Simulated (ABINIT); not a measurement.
Tellurium (P3_121, 3 atoms a cell), treated twice.

The database entry behind the starting cell differs from later determinations by our own check (inner coordinate of an old entry), so it need not match the best structure at ambient conditions.

```xyz
3
Lattice="4.4540 0.0000 0.0000 -2.2270 3.8573 0.0000 0.0000 0.0000 5.9240" Properties=species:S:1:pos:R:3 pbc="T T T"
Te    1.1981    0.0000    1.9747
Te   -0.5991    1.0376    3.9493
Te    1.6279    2.8197    0.0000
```

The cell and positions come from the Crystallography Open Database and are kept as given unless a step says otherwise. Spin-orbit coupling is left out unless a run names it.

The first (ABINIT, G0W0 on PBE, norm-conserving files, 3×3×2 mesh, 226 bands, screening to 130.6 eV, Godby-Needs plasmon pole) moved the gap on the mesh from 0.19 eV to 0.44 eV.

Question: What gap does the second give (ABINIT, evGW0 on PBE, norm-conserving files, 3×3×2 mesh, 226 bands, screening to 130.6 eV, Godby-Needs plasmon pole, carried to self-consistency)?

0.47 eV, that is +0.03 eV from the first. Updating the levels in G widens the gap a little.

The 3×3×2 mesh is coarse for this cell, which bears on the long-range parts of exchange and screening.

With atoms this heavy and so narrow a gap, spin-orbit coupling can invert the bands. These scalar-relativistic gaps are then model values, not to be set against experiment, and a spin-orbit change taken from DFT can't simply be added.

Measured cost of this study's runs, whether or not they are used above (ABINIT, PBE, Te, 3 atoms, cutoff 39 Ha), all on 4 MPI ranks of Arm Neoverse V2, shared host:

| run | k-mesh | bands | screening cutoff | frequencies | runs | wall time |
| --- | --- | --- | --- | --- | --- | --- |
| SCF | 3×3×4 | – | – | – | 1 | 34 s |
| states at fixed density | 3×3×2 | 248 | – | – | 1 | 2.3 min |
| screening | 3×3×2 | 226 | 4.8 Ha | plasmon pole | 1 | 1.9 min |
| G0W0 self-energy | 3×3×2 | 226 | 4.8 Ha | plasmon pole | 1 | 20 s |
| evGW0 self-energy, one cycle | 3×3×2 | 226 | 4.8 Ha | plasmon pole | 3 | 3.3 to 3.4 min each |

Each time is that of one step. Some steps read the files of earlier runs, which need not all be listed here.

[Paths, hosts, dates, memory and timing lines, banners, echoed tables and standing remarks are left out of the program output.]

[Logs are printed without paths, hosts, clocks, repeated set-up lines and the standing remarks that a program may print on its own settings, such as how far it seeks lower states.]

[Runs of the session that timed out or met a known fault of the program may be left out.]

[Hosts, paths, dates, database ids (printed as entryN), source tags and the programs' standing remarks are cut or masked in the printed files.]

[G0W0 gaps are taken among the corrected bands and points alone; a level outside them can change the order at an edge.]

[Where the unnamed code stands beside ABINIT at settings called matched, ABINIT's density can come from a denser mesh and the files from another edition; pairs whose starting gaps differed by over 0.03 eV were left out, so agreement reads better than it is.]
